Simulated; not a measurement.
# LuCuS2: band edges against volume, part 2 of 4

Wanted: the band edges of LuCuS2 over a range of volumes. The cell was relaxed beforehand at this level; its volume lies 2.8 % under that of the starting entry.

DFT PBEsol, scalar-relativistic, plane waves, PAW.

So far. Step 4 (Bands over the whole zone, band mesh 12×12×8, V/V0 1.06): On this path the gap is indirect, 1.33 eV, with the valence top at Γ and the conduction bottom at L. The least direct gap is 1.62 eV.

### 5. Effective masses, V/V0 1.06

Central differences along 13 directions give the curvature at each extremum. Two step lengths are used, which the caption names.

File input.yaml:

```yaml
crystal:
  lattice:
    - [3.8735573023, 0.0, 0.0]
    - [-1.9367786511, 3.3545990268, 0.0]
    - [0.0, 0.0, 6.1068711]
  atoms:
    - { symbol: Lu, position: [0.3333333333, 0.6666666667, 0.0038818139] }
    - { symbol: Cu, position: [0.6666666667, 0.3333333333, 0.3941628709] }
    - { symbol: S, position: [0.6666666667, 0.3333333333, 0.773840769] }
    - { symbol: S, position: [0.0, 0.0, 0.2711155462] }
kpoints:
  mp_grid: { grid: [9, 9, 6] }
hamiltonian:
  xc: pbesol
scf:
  occupations: { method: gaussian, width: 0.01 }
  n_extra_bands: 10
output:
  eigenvalues: true
  eigenstates:
    kpoints:
      - [0.0, -0.5, -0.5]
      - [0.004931966, -0.502465983, -0.5]
      - [0.0, -0.495728792, -0.5]
      - [0.0, -0.5, -0.49222449]
      - [0.003487427, -0.498723513, -0.5]
      - [0.003487427, -0.504763914, -0.5]
      - [0.003487427, -0.501743713, -0.494501884]
      - [0.003487427, -0.501743713, -0.505498116]
      [... 151 more points cut here ...]
checkpoint:
  read: start.run
  write: ck
  compress: false
  write_wavefunctions: false
  write_every: 100000
```

Command:

```sh
dft run input.yaml --threads 4 --pin off --max-ram 8192MiB --backend cpu --events-out ev --progress --plain --runs-dir out
```

Numbers of over 12 decimals in the logs are rounded to 6 here.

What it wrote:

```text
[...]
Crystal: 4 atoms, lattice volume = 79.354 Å³
Basis set: ecut = 420 eV, 1557 PW (Γ)
Bands: 38, of which v1, the nominal top of the filled ones, is band 28 counted from 1 (27 counted from 0)
Symmetry: 6 space group operations
[...]
k-points: 62 of 486 (time reversal used)
[...]
SCF iter   2: F=-22975.528714 eV  HF=-22975.528714 eV  |F-HF|=7.42e-10  |Δ(HF+E_count)|=   1.94e-6  Δρ=1.06e-6  dr2=5.06e-10  ethr=1.00e-12  ⟨swp⟩=8.5  Hψ=13279  notcnv=0
SCF 1 converged in 2 iterations: F = -22975.528714 eV  dr2 = 5.06e-10
[...]
SCF converged after 2 iterations
Free energy (F): -22975.528714 eV
[...]
Internal energy: -22975.528714 eV  (E = F + TS)
E sigma→0 (E₀):  -22975.528714 eV
Fermi energy:    10.937701 eV
[...]
--- Band table (eV; the first three rows and the last of 62) ---
  k-point 0: bands = [... 24 lower, 8.2831, 10.0868, 10.2605, 10.2605, 11.8774, 12.9067, 12.9067, 12.9763, ... 6 higher]
  k-point 1: bands = [... 24 lower, 8.3489, 9.7643, 10.1595, 10.1595, 11.9924, 12.8605, 12.8605, 13.3112, ... 6 higher]
  k-point 2: bands = [... 24 lower, 8.4959, 9.2971, 9.9445, 9.9445, 12.0780, 12.7858, 12.7858, 13.9396, ... 6 higher]
  k-point 61: bands = [... 24 lower, 8.2779, 8.6774, 8.8772, 9.0155, 12.9597, 13.6311, 13.8271, 15.1856, ... 6 higher]
```

Wall time 13 s (4 threads of Arm Neoverse V2, shared host); peak memory 0.53 GiB.

Numbers from this step:

| Property | Result |
| --- | --- |
| gap | 1.331 eV |
| least direct gap at the extrema | 1.617 eV |

Principal masses from central differences at 0.008 and 0.03 1/Å; none where several bands meet, where no mass tensor could be fitted or where the gap at the point is too small for a parabola. Band extrema:

| band | point | k1 | k2 | k3 | valleys in the zone | degeneracy | E - E_VBM (eV) | direct gap there (eV) | m1 (m_e) | m2 (m_e) | m3 (m_e) | DOS mass of one valley (m_e) | conductivity mass (m_e) | non-parabolicity (1/eV) |
| --- | --- | --- | --- | --- | --- | --- | --- | --- | --- | --- | --- | --- | --- | --- |
| conduction | L | 0 | -0.5 | -0.5 | 3 | 1 | 1.331 | 2.075 | 0.321 | 1.19 | 3.21 | 1.07 | 0.703 | - |
| conduction | Γ | 0 | 0 | 0 | 1 | 1 | 1.617 | 1.617 | 0.2 | 0.2 | 0.605 | 0.29 | 0.258 | - |
| valence | Γ | 0 | 0 | 0 | 1 | 2 | 0 | 1.617 | - | - | - | - | - | - |

Cartesian directions of the cell. Directional masses, by row:

| band | point | branch from the edge | offset from the edge (eV) | m along 100 (m_e) | m along 010 (m_e) | m along 001 (m_e) | m along 110 (m_e) | m along 101 (m_e) | m along 011 (m_e) | m along 111 (m_e) |
| --- | --- | --- | --- | --- | --- | --- | --- | --- | --- | --- |
| conduction | L | 1 | 0 | 0.322 | 1.72 | 1.75 | 0.541 | 0.542 | 1.19 | 0.624 |
| conduction | Γ | 1 | 0 | 0.2 | 0.2 | 0.605 | 0.2 | 0.301 | 0.301 | 0.258 |
| valence | Γ | 1 | 0 | 0.645 | 0.646 | 1.03 | 0.646 | 0.959 | 0.525 | 1.12 |
| valence | Γ | 2 | 0 | 0.219 | 0.219 | 1.03 | 0.219 | 0.332 | 0.464 | 0.26 |

Band alignment, in eV, zero at the valence-band maximum:

|  | energy (eV) |
| --- | --- |
| conduction L | 1.33 |
| conduction Γ | 1.62 |
| valence Γ | 0.00 |
| valence Γ | 0.00 |

At V/V0 = 1.06 the gap is 1.33 eV, from Γ to L.

### 6. Another volume, V/V0 1.03

The next volume of the series.

The cell differs from the one that the last finished run ended in (a 3.874 → 3.837 Å, b 3.874 → 3.837 Å, c 6.107 → 6.049 Å).

File input.yaml:

```yaml
crystal:
  lattice:
    - [3.8367190704, 0.0, 0.0]
    - [-1.9183595352, 3.3226961821, 0.0]
    - [0.0, 0.0, 6.0485333715]
  atoms:
    - { symbol: Lu, position: [0.3333333333, 0.6666666667, 0.0052906741] }
    - { symbol: Cu, position: [0.6666666667, 0.3333333333, 0.3924733509] }
    - { symbol: S, position: [0.6666666667, 0.3333333333, 0.7708199784] }
    - { symbol: S, position: [0.0, 0.0, 0.2744169966] }
kpoints:
  mp_grid: { grid: [9, 9, 6] }
hamiltonian:
  xc: pbesol
scf:
  occupations: { method: gaussian, width: 0.02 }
output:
  forces: true
  stress: true
  eigenvalues: true
relax:
  adjacent_minimum: "off"
  f_tol: 0.001
  max_steps: 60
  cell: { stress_tol: 0.02, fix: [volume] }
```

What it wrote:

```text
[...]
Crystal: 4 atoms, lattice volume = 77.108 Å³
Basis set: ecut = 420 eV, 1497 PW (Γ), exchange–correlation on 54×54×90 points (8 copies of the dense FFT grid, shifted against one another)
Bands: 34, of which v1, the nominal top of the filled ones, is band 28 counted from 1 (27 counted from 0)
Symmetry: 6 space group operations
[...]
k-points: 62 of 486 (time reversal used)
[...]
--- Relaxed structure (5 steps of the walk, 5 accepted, 1 SCFs on fresh bases) ---
[...]
cell:  # Å, volume = 77.1082 Å³
    - [3.836697, 0.0, 0]
    - [-1.918349, 3.322677, 0]
    - [0, 0, 6.048602]
  atoms:
    - { symbol: Lu, position: [0.333333, 0.666667, 0.0045762] }
    - { symbol: Cu, position: [0.666667, 0.333333, 0.393334] }
    - { symbol: S, position: [0.666667, 0.333333, 0.772296] }
    - { symbol: S, position: [-3.238150488543893e-17, -1.8503717076008887e-17, 0.272795] }
[key lines of the parts left out:]
SCF converged after 8 iterations
Free energy (F): -22975.578365 eV
Fermi energy:    11.357543 eV
P = ⅓ Tr σ = -2.4692 GPa (-24.692 kbar)
```

Wall time 28 s (4 threads); peak memory 0.48 GiB.

Step by step:

| step | energy less that of the first step (eV) | largest force component (eV/Å) |
| --- | --- | --- |
| 1 | 0.0000 | 0.1343 |
| 2 | -0.0009 | 0.0619 |
| 3 | -0.0011 | 0.0078 |
| 4 | -0.0011 | 0.0055 |
| 5 | -0.0011 | 0.0007 |
| 6* | -0.0011 | 0.0007 |

Relaxation steps marked * repeat the geometry before them on a plane-wave basis chosen anew for their cell, so energy and pressure can jump there.

Forces are held to the 6 operations that the run works with; a distortion that breaks them can't arise in this run.

Final coordinates:

```cif
data_structure
_symmetry_space_group_name_H-M 'P 1'
_symmetry_Int_Tables_number 1
_cell_length_a 3.8367
_cell_length_b 3.8367
_cell_length_c 6.0486
_cell_angle_alpha 90.000
_cell_angle_beta 90.000
_cell_angle_gamma 120.000
_cell_volume 77.11
loop_
_atom_site_label
_atom_site_type_symbol
_atom_site_fract_x
_atom_site_fract_y
_atom_site_fract_z
_atom_site_occupancy
Lu1 Lu 0.33333 0.66667 0.00458 1
Cu2 Cu 0.66667 0.33333 0.39333 1
S3 S 0.66667 0.33333 0.77230 1
S4 S 0.00000 0.00000 0.27279 1
```

The relaxation ends with a largest force component of 7.1e-4 eV/Å.

### 7. Band mesh and path, band mesh 12×12×8, V/V0 1.03

File input.yaml:

```yaml
crystal:
  lattice:
    - [3.8366971941, 0.0, 0.0]
    - [-1.9183485971, 3.3226772367, 0.0]
    - [0.0, 0.0, 6.0486023473]
  atoms:
    - { symbol: Lu, position: [0.3333333333, 0.6666666667, 0.0045761978] }
    - { symbol: Cu, position: [0.6666666667, 0.3333333333, 0.3933343313] }
    - { symbol: S, position: [0.6666666667, 0.3333333333, 0.7722959447] }
    - { symbol: S, position: [0.0, 0.0, 0.2727945261] }
kpoints:
  mp_grid: { grid: [9, 9, 6] }
  band_path:
    path:
      - [[0.0, 0.0, 0.0], [0.5, 0.0, 0.0], [0.33333333, 0.33333333, 0.0], [0.0, 0.0, 0.0], [0.0, 0.0, 0.5], [0.5, 0.0, 0.5], [0.33333333, 0.33333333, 0.5], [0.0, 0.0, 0.5]]
      - [[0.5, 0.0, 0.5], [0.5, 0.0, 0.0]]
      - [[0.33333333, 0.33333333, 0.5], [0.33333333, 0.33333333, 0.0]]
    npoints: 8
hamiltonian:
  xc: pbesol
scf:
  occupations: { method: gaussian, width: 0.01 }
  n_extra_bands: 10
output:
  eigenvalues: true
  boltztrap: { nscf_kmesh: [12, 12, 8] }
checkpoint:
  read: start.run
  write: ck
  compress: false
  write_wavefunctions: false
  write_every: 100000
```

What it wrote:

```text
[...]
Crystal: 4 atoms, lattice volume = 77.108 Å³
Basis set: ecut = 420 eV, 1497 PW (Γ)
Bands: 38, of which v1, the nominal top of the filled ones, is band 28 counted from 1 (27 counted from 0)
Symmetry: 6 space group operations
[...]
k-points: 62 of 486 (time reversal used)
[...]
--- Band table (eV; the first three rows and the last of 62) ---
  k-point 0: bands = [... 24 lower, 8.6500, 10.5333, 10.7134, 10.7134, 12.4227, 13.3425, 13.3425, 13.4049, ... 6 higher]
  k-point 1: bands = [... 24 lower, 8.7217, 10.1952, 10.6040, 10.6040, 12.5072, 13.2940, 13.2940, 13.7717, ... 6 higher]
  k-point 2: bands = [... 24 lower, 8.8812, 9.6931, 10.3714, 10.3714, 12.5644, 13.2161, 13.2161, 14.4156, ... 6 higher]
  k-point 61: bands = [... 24 lower, 8.5976, 9.0181, 9.2270, 9.3783, 13.3893, 14.1056, 14.2958, 15.7510, ... 6 higher]
[key lines of the parts left out:]
SCF converged after 2 iterations
Free energy (F): -22975.578384 eV
Fermi energy:    11.357677 eV
```

Run time: 12 s. Hardware: 4 threads; peak memory 0.5 GiB; 47 s of CPU time.

### 8. Curvature at the band edges, V/V0 1.03

input.yaml, the sections that differ from step 7:

```yaml
kpoints:
  mp_grid: { grid: [9, 9, 6] }
output:
  eigenvalues: true
  eigenstates:
    kpoints:
      - [0.0, -0.5, -0.5]
      - [0.004885035, -0.502442517, -0.5]
      - [0.0, -0.495769436, -0.5]
      - [0.0, -0.5, -0.49229868]
      - [0.003454241, -0.49873566, -0.5]
      - [0.003454241, -0.504718581, -0.5]
      - [0.003454241, -0.501727121, -0.494554345]
      - [0.003454241, -0.501727121, -0.505445655]
      [... 151 more points cut here ...]
# crystal, hamiltonian, scf, checkpoint: as in step 7
```

What it wrote:

```text
[...]
Crystal: 4 atoms, lattice volume = 77.108 Å³
Basis set: ecut = 420 eV, 1497 PW (Γ)
Bands: 38, of which v1, the nominal top of the filled ones, is band 28 counted from 1 (27 counted from 0)
Symmetry: 6 space group operations
[...]
k-points: 62 of 486 (time reversal used)
[...]
--- Band table (eV; the first three rows and the last of 62) ---
  k-point 0: bands = [... 24 lower, 8.6500, 10.5333, 10.7134, 10.7134, 12.4227, 13.3425, 13.3425, 13.4049, ... 6 higher]
  k-point 1: bands = [... 24 lower, 8.7217, 10.1952, 10.6040, 10.6040, 12.5072, 13.2940, 13.2940, 13.7717, ... 6 higher]
  k-point 2: bands = [... 24 lower, 8.8812, 9.6931, 10.3714, 10.3714, 12.5644, 13.2161, 13.2161, 14.4156, ... 6 higher]
  k-point 61: bands = [... 24 lower, 8.5976, 9.0181, 9.2270, 9.3783, 13.3893, 14.1056, 14.2958, 15.7510, ... 6 higher]
[key lines of the parts left out:]
SCF converged after 2 iterations
Free energy (F): -22975.578384 eV
Fermi energy:    11.357677 eV
```

Wall time 12 s (4 threads); peak memory 0.52 GiB.

Principal masses from central differences at 0.008 and 0.03 1/Å; none where several bands meet, where no mass tensor could be fitted or where the gap at the point is too small for a parabola. Band extrema:

| band | point | k1 | k2 | k3 | valleys in the zone | degeneracy | E - E_VBM (eV) | direct gap there (eV) | m1 (m_e) | m2 (m_e) | m3 (m_e) | DOS mass of one valley (m_e) | conductivity mass (m_e) | non-parabolicity (1/eV) |
| --- | --- | --- | --- | --- | --- | --- | --- | --- | --- | --- | --- | --- | --- | --- |
| conduction | L | 0 | -0.5 | -0.5 | 3 | 1 | 1.262 | 2.045 | 0.317 | 0.921 | 2.9 | 0.946 | 0.654 | - |
| conduction | Γ | 0 | 0 | 0 | 1 | 1 | 1.709 | 1.709 | 0.214 | 0.214 | 0.784 | 0.329 | 0.282 | - |
| valence | Γ | 0 | 0 | 0 | 1 | 2 | 0 | 1.709 | - | - | - | - | - | - |

At V/V0 = 1.03 the gap is 1.26 eV, from Γ to L, against 1.33 eV (Γ to L) at 1.06.

### 9. Another volume, V/V0 0.97

The next volume of the series.

The cell differs from the one that the last finished run ended in (a 3.837 → 3.761 Å, b 3.837 → 3.761 Å, c 6.049 → 5.929 Å).

File input.yaml:

```yaml
crystal:
  lattice:
    - [3.7607243661, 0.0, 0.0]
    - [-1.8803621831, 3.2568828376, 0.0]
    - [0.0, 0.0, 5.9287287945]
  atoms:
    - { symbol: Lu, position: [0.3333333333, 0.6666666667, 0.0052906741] }
    - { symbol: Cu, position: [0.6666666667, 0.3333333333, 0.3924733509] }
    - { symbol: S, position: [0.6666666667, 0.3333333333, 0.7708199784] }
    - { symbol: S, position: [0.0, 0.0, 0.2744169966] }
kpoints:
  mp_grid: { grid: [9, 9, 6] }
hamiltonian:
  xc: pbesol
scf:
  occupations: { method: gaussian, width: 0.02 }
output:
  forces: true
  stress: true
  eigenvalues: true
relax:
  adjacent_minimum: "off"
  f_tol: 0.001
  max_steps: 60
  cell: { stress_tol: 0.02, fix: [volume] }
```

What it wrote:

```text
[...]
Crystal: 4 atoms, lattice volume = 72.616 Å³
Basis set: ecut = 420 eV, 1411 PW (Γ), exchange–correlation on 54×54×80 points (8 copies of the dense FFT grid, shifted against one another)
Bands: 34, of which v1, the nominal top of the filled ones, is band 28 counted from 1 (27 counted from 0)
Symmetry: 6 space group operations
[...]
k-points: 62 of 486 (time reversal used)
[...]
cell:  # Å, volume = 72.6165 Å³
    - [3.760278, 2.886408990147566e-11, 0]
    - [-1.880139, 3.256496, 0]
    - [0, 0, 5.930137]
  atoms:
    - { symbol: Lu, position: [0.333333, 0.666667, 0.00602102] }
    - { symbol: Cu, position: [0.666667, 0.333333, 0.391615] }
    - { symbol: S, position: [0.666667, 0.333333, 0.769391] }
    - { symbol: S, position: [-3.238150488543893e-17, -1.8503717076008887e-17, 0.275974] }
[key lines of the parts left out:]
SCF converged after 7 iterations
Free energy (F): -22975.576242 eV
Fermi energy:    12.275407 eV
P = ⅓ Tr σ = 2.9217 GPa (29.217 kbar)
```

Wall time 25 s (4 threads); peak memory 0.46 GiB.

Relaxation path:

| step | energy less that of the first step (eV) | largest force component (eV/Å) | pressure (GPa) | volume (Å³) |
| --- | --- | --- | --- | --- |
| 1 | 0.0000 | 0.1463 | 3.09 | 72.62 |
| 2 | -0.0010 | 0.0507 | 2.91 | 72.62 |
| 3 | -0.0012 | 0.0103 | 2.93 | 72.62 |
| 4 | -0.0012 | 0.0042 | 2.92 | 72.62 |
| 5 | -0.0012 | 0.0001 | 2.92 | 72.62 |
| 6* | -0.0012 | 0.0000 | 2.92 | 72.62 |

Relaxation steps marked * repeat the geometry before them on a plane-wave basis chosen anew for their cell, so energy and pressure can jump there.

The run keeps the 6 symmetry operations that it works with, so distortions that break them were not tested.

| conventional cell, symmetrised | before | after | change |
| --- | --- | --- | --- |
| a (Å) | 3.761 | 3.760 | -0.0 % |
| b (Å) | 3.761 | 3.760 | -0.0 % |
| c (Å) | 5.929 | 5.930 | +0.0 % |
| volume (Å³/atom) | 18.15 | 18.15 | -0.0 % |

The relaxation ends with a largest force component of 4.3e-5 eV/Å.

### 10. Bands over the whole zone, band mesh 12×12×8, V/V0 0.97

File input.yaml:

```yaml
crystal:
  lattice:
    - [3.760277661, 0.0, 0.0]
    - [-1.8801388305, 3.2564959797, 0.0]
    - [0.0, 0.0, 5.9301374938]
  atoms:
    - { symbol: Lu, position: [0.3333333333, 0.6666666667, 0.0060210216] }
    - { symbol: Cu, position: [0.6666666667, 0.3333333333, 0.3916154568] }
    - { symbol: S, position: [0.6666666667, 0.3333333333, 0.7693905073] }
    - { symbol: S, position: [0.0, 0.0, 0.2759740143] }
kpoints:
  mp_grid: { grid: [9, 9, 6] }
  band_path:
    path:
      - [[0.0, 0.0, 0.0], [0.5, 0.0, 0.0], [0.33333333, 0.33333333, 0.0], [0.0, 0.0, 0.0], [0.0, 0.0, 0.5], [0.5, 0.0, 0.5], [0.33333333, 0.33333333, 0.5], [0.0, 0.0, 0.5]]
      - [[0.5, 0.0, 0.5], [0.5, 0.0, 0.0]]
      - [[0.33333333, 0.33333333, 0.5], [0.33333333, 0.33333333, 0.0]]
    npoints: 8
hamiltonian:
  xc: pbesol
scf:
  occupations: { method: gaussian, width: 0.01 }
  n_extra_bands: 10
output:
  eigenvalues: true
  boltztrap: { nscf_kmesh: [12, 12, 8] }
checkpoint:
  read: start.run
  write: ck
  compress: false
  write_wavefunctions: false
  write_every: 100000
```

What it wrote:

```text
[...]
Crystal: 4 atoms, lattice volume = 72.616 Å³
Basis set: ecut = 420 eV, 1411 PW (Γ)
Bands: 38, of which v1, the nominal top of the filled ones, is band 28 counted from 1 (27 counted from 0)
Symmetry: 6 space group operations
[...]
k-points: 62 of 486 (time reversal used)
[...]
--- Band table (eV; the first three rows and the last of 62) ---
  k-point 0: bands = [... 24 lower, 9.4723, 11.5086, 11.7070, 11.7070, 13.5859, 14.2848, 14.2848, 14.3640, ... 6 higher]
  k-point 1: bands = [... 24 lower, 9.5528, 11.1368, 11.5785, 11.5785, 13.6060, 14.2321, 14.2321, 14.7959, ... 6 higher]
  k-point 2: bands = [... 24 lower, 9.7343, 10.5593, 11.3065, 11.3065, 13.6152, 14.1487, 14.1487, 15.4555, ... 6 higher]
  k-point 61: bands = [... 24 lower, 9.2969, 9.7687, 9.9954, 10.1700, 14.3231, 15.1338, 15.3097, 16.9748, ... 6 higher]
[key lines of the parts left out:]
SCF converged after 2 iterations
Free energy (F): -22975.576262 eV
Fermi energy:    12.275562 eV
```

It took 11 s on 4 threads; peak memory 0.48 GiB; 42 s of CPU time.

The electronic bands at the labelled points (eV, zero at the Fermi level of the run; v1 is the highest filled band, c1 the lowest empty one):

| point | v4 | v3 | v2 | v1 | c1 | c2 | c3 | c4 |
| --- | --- | --- | --- | --- | --- | --- | --- | --- |
| Γ | -2.80 | -0.77 | -0.57 | -0.57 | 1.31 | 2.01 | 2.01 | 2.09 |
| halfway | -2.67 | -2.27 | -1.51 | -1.42 | 1.10 | 2.47 | 3.12 | 4.01 |
| M | -3.00 | -2.68 | -2.56 | -2.14 | 0.77 | 3.72 | 4.17 | 4.46 |
| halfway | -3.06 | -2.74 | -2.58 | -1.95 | 1.62 | 3.28 | 3.39 | 4.50 |
| K | -2.98 | -2.74 | -2.42 | -2.07 | 2.33 | 3.12 | 3.13 | 4.15 |
| halfway | -2.81 | -2.40 | -2.04 | -1.26 | 1.66 | 2.15 | 3.17 | 3.90 |
| Γ | -2.80 | -0.77 | -0.57 | -0.57 | 1.31 | 2.01 | 2.01 | 2.09 |
| halfway | -2.64 | -1.45 | -0.83 | -0.83 | 1.34 | 1.91 | 1.91 | 2.88 |
| A | -2.43 | -1.96 | -1.12 | -1.12 | 1.34 | 1.84 | 1.84 | 3.42 |
| halfway | -2.72 | -2.14 | -1.80 | -1.50 | 1.05 | 2.90 | 3.17 | 3.49 |
| L | -3.07 | -2.89 | -1.58 | -1.44 | 0.54 | 2.85 | 3.57 | 4.17 |
| halfway | -3.01 | -2.67 | -2.09 | -1.70 | 1.20 | 3.19 | 3.66 | 3.91 |
| H | -2.98 | -2.51 | -2.28 | -2.11 | 2.05 | 2.86 | 3.03 | 4.70 |
| halfway | -2.64 | -2.23 | -1.82 | -1.80 | 1.70 | 2.14 | 3.23 | 3.59 |
| A | -2.43 | -1.96 | -1.12 | -1.12 | 1.34 | 1.84 | 1.84 | 3.42 |
| jump to L | -3.07 | -2.89 | -1.58 | -1.44 | 0.54 | 2.85 | 3.57 | 4.17 |
| halfway | -2.93 | -2.90 | -2.12 | -1.81 | 0.71 | 3.17 | 4.21 | 4.36 |
| M | -3.00 | -2.68 | -2.56 | -2.14 | 0.77 | 3.72 | 4.17 | 4.46 |
| jump to H | -2.98 | -2.51 | -2.28 | -2.11 | 2.05 | 2.86 | 3.03 | 4.70 |
| halfway | -2.86 | -2.55 | -2.34 | -2.30 | 2.56 | 2.59 | 3.07 | 4.48 |
| K | -2.98 | -2.74 | -2.42 | -2.07 | 2.33 | 3.12 | 3.13 | 4.15 |

On this path the gap is indirect, 1.10 eV, with the valence top at Γ and the conduction bottom at L. The least direct gap is 1.88 eV.

(Part 2 of 4 ends here.)

[Launcher and loader lines and one remark on files are left out of these logs.]

[Logs are printed without paths, hosts, clocks, repeated set-up lines and the standing remarks that a program may print on its own settings, such as how far it seeks lower states.]

[Hosts, paths, dates, database ids (printed as entryN), source tags and the programs' standing remarks are cut or masked in the printed files.]
